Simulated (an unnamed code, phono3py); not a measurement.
# SrCl2 (Fm-3m): lattice thermal conductivity, part 2 of 6

Wanted: κ(T), lifetimes and mean free paths for SrCl2.

Measurements to reproduce:
- thermal conductivity 2.3 W/m/K near room temperature (given in “Predicting the lattice thermal conductivity of solids by solving the Boltzmann transport equation: AFLOW - AAPL an automated, accurate and efficient framework”, 2017, arXiv:1611.05481)

unnamed code; DFT r2SCAN, scalar-relativistic, plane waves, PAW.

So far. Step 2 (Probe on a coarse mesh): The start is under 0.29 GPa at this level and looks like an insulator or semiconductor on this mesh. The relaxed cell has a = 6.995 Å (conventional setting).

**4. Relaxing to small residual forces and stress**

The thresholds are tightened for a last relaxation ahead of the phonons, and where mesh or smearing change with them the cell follows.

Input file input.yaml:

```yaml
crystal:
  lattice:
    - [0.0, 3.4974590183, 3.4974590183]
    - [3.4974590183, 0.0, 3.4974590183]
    - [3.4974590183, 3.4974590183, 0.0]
  atoms:
    - { symbol: Sr, position: [0.0, 0.0, 0.0] }
    - { symbol: Cl, position: [0.25, 0.25, 0.25] }
    - { symbol: Cl, position: [0.75, 0.75, 0.75] }
kpoints:
  mp_grid: { grid: [6, 6, 6] }
hamiltonian:
  xc: r2scan
scf:
  occupations: { method: fixed }
output:
  forces: true
  stress: true
  eigenvalues: true
  write_density: true
  write_potential: true
  elf: true
  volumetric_format: npy
relax:
  adjacent_minimum: "off"
  f_tol: 0.001
  max_steps: 60
  cell: { stress_tol: 0.01 }
```

Run with:

```sh
> dft run input.yaml --threads 4 --pin off --max-ram 16384MiB --backend cpu --events-out ev --progress --plain --runs-dir out
```

Numbers of over 12 decimals in the logs are rounded to 6 here.

What it wrote:

```text
[...]
Crystal: 3 atoms, lattice volume = 85.563 Å³
Basis set: ecut = 500 eV, 2109 PW (Γ), exchange–correlation on 160×160×160 points (64 copies of the dense FFT grid, shifted against one another)
Bands: 16, of which v1, the nominal top of the filled ones, is band 12 counted from 1 (11 counted from 0)
Symmetry: 48 space group operations
[...]
k-points: 16 of 216
[...]
SCF iter   1: F=—  HF=-5730.670532 eV  |F-HF|=—  |Δ(HF+E_count)|=         —  Δρ=3.97e-3  dr2=7.84e-3  dr2_τ=7.56e-3  ethr=1.77e-3  ⟨swp⟩=6.5  Hψ=1550  notcnv=0  defer=19
[...]
SCF iter   6: F=-5730.715921 eV  HF=-5730.715921 eV  |F-HF|=8.96e-9  |Δ(HF+E_count)|=   1.50e-8  Δρ=3.58e-6  dr2=1.43e-8  dr2_τ=8.37e-9  ethr=4.17e-10  ⟨swp⟩=14.1  Hψ=2572  notcnv=0
SCF 1 converged in 6 iterations: F = -5730.715921 eV  dr2 = 1.43e-8
[...]
relax step   1: F+E_penalty+E_count = -5730.71592136 eV  Δ(F+E_penalty+E_count) = +0.000e0 eV  max|allowed force component| = 7.710e-19 eV/Å  Δτ_max = 0.0000 Å  P = -0.007 GPa  Ω = 85.563 Å³  (6 SCF iters, dr2 threshold 1.00e-7 eV, accepted)
[...]
SCF iter   5: F=-5730.715921 eV  HF=-5730.715921 eV  |F-HF|=9.09e-13  |Δ(HF+E_count)|=  4.55e-12  Δρ=5.62e-9  dr2=1.61e-14  dr2_τ=3.13e-15  ethr=1.00e-12  ⟨swp⟩=10.7  Hψ=1790  notcnv=0
SCF 2 converged in 5 iterations: F = -5730.715921 eV  dr2 = 1.61e-14
relax step   2: F+E_penalty+E_count = -5730.71592136 eV  Δ(F+E_penalty+E_count) = -5.186e-9 eV  max|allowed force component| = 8.674e-19 eV/Å  Δτ_max = 0.0000 Å  P = -0.007 GPa  Ω = 85.563 Å³  stress off target by 7.14e-3 GPa  SCF on the basis re-selected at this cell (its energy is not comparable with the rows above)  (5 SCF iters)
[...]
SCF converged after 5 iterations
Free energy (F): -5730.715921 eV
[...]
Internal energy: -5730.715921 eV  (E = F + TS)
E sigma→0 (E₀):  -5730.715921 eV
Fermi energy:    2.651708 eV
[...]
--- Stress (GPa, compression-positive) ---
       -0.007140       0.000000      -0.000000
       -0.000000      -0.007140      -0.000000
        0.000000      -0.000000      -0.007140
  P = ⅓ Tr σ = -0.0071 GPa (-0.071 kbar)
--- Band table (eV; the first three rows and the last of 16) ---
  k-point 0: bands = [... 8 lower, 0.5333, 2.3092, 2.3092, 2.3092, 8.5899, 9.3517, 9.3517, 12.1860]
  k-point 1: bands = [... 8 lower, 0.7146, 2.0142, 2.1633, 2.1633, 9.1606, 9.5535, 9.5535, 11.2743]
  k-point 2: bands = [... 8 lower, 1.0617, 1.5078, 1.8348, 1.8348, 9.8669, 9.8669, 9.9966, 11.3963]
  k-point 15: bands = [... 8 lower, 1.0828, 1.8279, 2.3257, 2.5800, 9.0946, 10.4906, 10.5186, 10.7871]
--- Relaxed structure (1 steps of the walk, 1 accepted, 1 SCFs on fresh bases) ---
[...]
cell:  # Å, volume = 85.5634 Å³
    - [0.0, 3.4974590183, 3.4974590183]
    - [3.4974590183, 0.0, 3.4974590183]
    - [3.4974590183, 3.4974590183, 0.0]
  atoms:
    - { symbol: Sr, position: [0.0, 0.0, 0.0] }
    - { symbol: Cl, position: [0.25, 0.25, 0.25] }
    - { symbol: Cl, position: [0.750000, 0.750000, 0.750000] }
```

The job ended after 3.6 s (4 threads of Arm Neoverse V1, shared host; peak memory 0.61 GiB).

Little changed from the start: no atom moved by 0.005 Å and no cell edge by 0.1 %.

Numbers from this step:

| Item | Value |
| --- | --- |
| pressure | -0.007140 GPa |

Electrostatic potential energy in the ac plane of a cell with a along [110], b along [-110] and c along [001] of the cube at fractional y = 0.000, with atoms of Sr and Cl within 0.2 Å of it. With pseudopotentials it is smooth inside the atoms' cores, unlike the true potential.

Values in eV, 10 rows by 16 columns, each cell a mean:
```
-59 -15   5   7   7   6  -6 -52 -59 -15   5   7   7   6  -6 -52
 -4   3   4 -17 -23   1   4  -2  -4   3   4 -17 -23   1   4  -2
  7   8   1 -39 -46  -8   8   7   7   8   1 -39 -46  -8   8   7
  9   9   7  -7 -12   5   9   9   9   9   7  -7 -12   5   9   9
 10   9   9   9   9   9   9  10  10   9   9   9   9   9   9  10
  9  10   9   8   8   9   9   9   9  10   9   8   8   9   9   9
  9   9   6 -17 -23   2   9   9   9   9   6 -17 -23   2   9   9
  6   7   0 -39 -46  -8   7   6   6   7   0 -39 -46  -8   7   6
-13   0   5  -8 -12   3   3 -10 -13   0   5  -8 -12   3   3 -10
-67 -21   4   8   8   6  -9 -61 -67 -21   4   8   8   6  -9 -61
```
Columns run along a (9.9 Å; values clipped at the 3rd and 97th percentile), rows up along c (7.0 Å), edges of the conventional cell, whose origin can differ from the input's. Atoms in or near the plane, at fractional coordinates: Sr at (0.00, 0.00), Sr at (0.50, 0.00), Cl at (0.25, 0.25), Cl at (0.75, 0.25), Cl at (0.25, 0.75), Cl at (0.75, 0.75).

Valence density in the ac plane of a cell with a along [110], b along [-110] and c along [001] of the cube at fractional y = 0.000, with atoms of Sr and Cl within 0.2 Å of it. It is the smooth field of the valence electrons, not physical close to the nuclei.

Ten even steps from '0' (0.0 e/Å³) to '9' (2.5 e/Å³), each cell a mean:
```
8941000000027989410000000279
8520001110013785200011100137
2100124431001221001244310012
0000256563100000002565631000
0000263064100000002630641000
0000256563100000002565631000
0000124531000000001245310000
0000001110000000000011100000
0000000000000000000000000000
0000000000000000000000000000
0000000000000000000000000000
0000012220000000000122200000
0000136652000000001366520000
0000254263100000002542631000
0000264264100000002642641000
0000146652000000001466520000
4310012321002443100123210024
9730000000015997300000000159
6951000000028869510000000288
```
Columns run along a (9.9 Å), rows up along c (7.0 Å), edges of the conventional cell, whose origin can differ from the input's. Atoms in or near the plane, at fractional coordinates: Sr at (0.00, 0.00), Sr at (0.50, 0.00), Cl at (0.25, 0.25), Cl at (0.75, 0.25), Cl at (0.25, 0.75), Cl at (0.75, 0.75).

ELF in the ac plane of a cell with a along [110], b along [-110] and c along [001] of the cube at fractional y = 0.000, with atoms of Sr and Cl within 0.2 Å of it. It is the smooth field of the valence electrons, not physical close to the nuclei.

Ten even steps from '_' (0.00) to '@' (0.87), each cell a mean:
```
==%%@@--__..::--::....##@@**==%%@@--__..::--::....##@@**
@@@@**..::##%%%%##++..==%%@@@@@@**..::##%%%%##++..==%%@@
##**::::##@@@@@@@@%%==..==####**::::##@@@@@@@@%%==..==##
..____++@@@@%%##@@@@##::__....____++@@@@%%##@@@@##::__..
____::##@@@@++==%%@@%%==________::##@@@@++==%%@@%%==____
____::**@@@@%%##@@@@%%==________::**@@@@%%##@@@@%%==____
____..++%%@@@@@@@@@@##--________..++%%@@@@@@@@@@##--____
______--++##%%%%%%**==..__________--++##%%%%%%**==..____
________..::----::..________________..::----::..________
______________..__________________________..____________
______..--==++**++==::____________..--==++**++==::______
____..==##%%@@@@@@%%++::________..==##%%@@@@@@%%++::____
____::**%%@@@@@@@@@@##==________::**%%@@@@@@@@@@##==____
____::##@@@@##++%%@@%%==________::##@@@@##++%%@@%%==____
____..**@@@@**++%%@@%%--________..**@@@@**++%%@@%%--____
==::..--%%@@@@@@@@@@**....--==::..--%%@@@@@@@@@@**....--
@@%%==..++%%@@@@@@##::::**@@@@%%==..++%%@@@@@@##::::**@@
##@@%%::..==****++::..++@@%%##@@%%::..==****++::..++@@%%
::##@@==____....____..##@@==::##@@==____....____..##@@==
```
Columns run along a (9.9 Å), rows up along c (7.0 Å), edges of the conventional cell, whose origin can differ from the input's. Atoms in or near the plane, at fractional coordinates: Sr at (0.00, 0.00), Sr at (0.50, 0.00), Cl at (0.25, 0.25), Cl at (0.75, 0.25), Cl at (0.25, 0.75), Cl at (0.75, 0.75).

The residual pressure is -0.0071 GPa, small enough for phonons.

[end of part 2 of 6]

[Logs are printed without paths, hosts, clocks, repeated set-up lines and the standing remarks that a program may print on its own settings, such as how far it seeks lower states.]

[Hosts, paths, dates, database ids (printed as entryN), source tags and the programs' standing remarks are cut or masked in the printed files.]

[A step with changed settings may run another functional than the one named; its input shows which.]

[Pressures of single members of a volume series are the stress at the run's cutoff; with an incomplete basis they can lie off −dE/dV of the same runs, and they are not shown converged.]
